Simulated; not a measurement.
# BaOsO3 (Pm-3m): vibrational entropy S against temperature, fitted and tested on a withheld row

System: BaOsO3 (Pm-3m), 1 Ba, 1 Os and 3 O in the cell. Cell as run: a = 3.986, b = 3.986, c = 3.986 Å, angles 90.0, 90.0, 90.0°, 5 atoms. From the study “Lattice dynamics of BaOsO3 (Pm-3m)”.

Method: DFT PBEsol, scalar-relativistic, plane waves, PAW; PAW set soft_1. Settings shared by all rows: cutoff 420 eV, 12×12×12 k-mesh, 4×4×4 q-mesh, Methfessel-Paxton occupations, smearing width 0.2 eV, PAW set soft 1. The program's warnings: eigensolver not converged. Some magnetic starts kept moments in single points, but the one carried on lost them, and the others were not relaxed, so the runs shown are non-magnetic; if the real compound is magnetic, its cell and modes can differ much. Spin-orbit coupling is left out, which can matter for the heavy elements here. A phonon run warned that its eigensolver left some bands unconverged in a pass. These are harmonic frequencies at zero temperature: anharmonic shifts, linewidths and thermal expansion are left out.

Harmonic thermodynamic functions per atom, from the density of states. Interpolated from a 4×4×4 q mesh.

Results; the value marked ? is withheld:

```csv
temperature (K),vibrational entropy S (J/mol-atom/K)
0,0.00
50,1.96
100,7.51
200,17.92
300,25.84
400,32.08
500,37.16
600,41.44
700,?
800,48.33
900,51.19
1000,53.76
```

Q: Fit the rows given and predict the vibrational entropy S at temperature = 700 K.

**Law.** At high temperature the harmonic entropy is S = 3R [ln(T/θ₀) + 1] + b/T², with kθ₀ the geometric mean of ħω, so S − 3R ln T is a straight line in 1/T² (3R = 24.943 J/(mol K), T in K). Only rows from 300 K up are used. In symbols, S − 3R ln T = c0 + c1 (10⁴/T²), with vibrational entropy S in J/mol-atom/K.

**Fit.** Least squares on 7 rows: the means are 0.0399084 for 10⁴/T² and -117.887 for S − 3R ln T; the sums about the means are Sxx = 0.00797109 and Sxy = 0.166921. So c1 = Sxy/Sxx = 20.9409 and c0 = -117.887 − c1 × 0.0399084 = -118.723.

```csv
temperature (K),10⁴/T²,S − 3R ln T,computed,fit,computed − fit
300,0.11111,-116.4317,25.84,25.875,-0.035
400,0.0625,-117.3675,32.08,32.033,0.047
500,0.04,-117.8535,37.16,37.128,0.032
600,0.027778,-118.1212,41.44,41.420,0.020
800,0.015625,-118.4069,48.33,48.341,-0.011
900,0.012346,-118.4849,51.19,51.210,-0.020
1000,0.01,-118.5429,53.76,53.789,-0.029
```

The intercept is 3R (1 − ln θ₀), so θ₀ = exp(1 − c0/3R) = 317 K, or 221 cm⁻¹.

**Prediction.** At temperature = 700 K, 10⁴/T² = 0.020408, the fit gives S − 3R ln T = -118.2956, so the law predicts 45.111 J/mol-atom/K. The computed value is 45.11 J/mol-atom/K, within one unit of its last digit of the prediction. The row lies between fitted rows, so this is an interpolation.

The run (DFPT phonons, PBEsol, BaOsO3, 5 atoms, k-mesh 12×12×12, cutoff 420 eV, q-mesh 4×4×4) took 50 min on 4 threads of Arm Neoverse V1, shared host.

[Logs are printed without paths, hosts, clocks, repeated set-up lines and the standing remarks that a program may print on its own settings, such as how far it seeks lower states.]

[Hosts, paths, dates, database ids (printed as entryN), source tags and the programs' standing remarks are cut or masked in the printed files.]
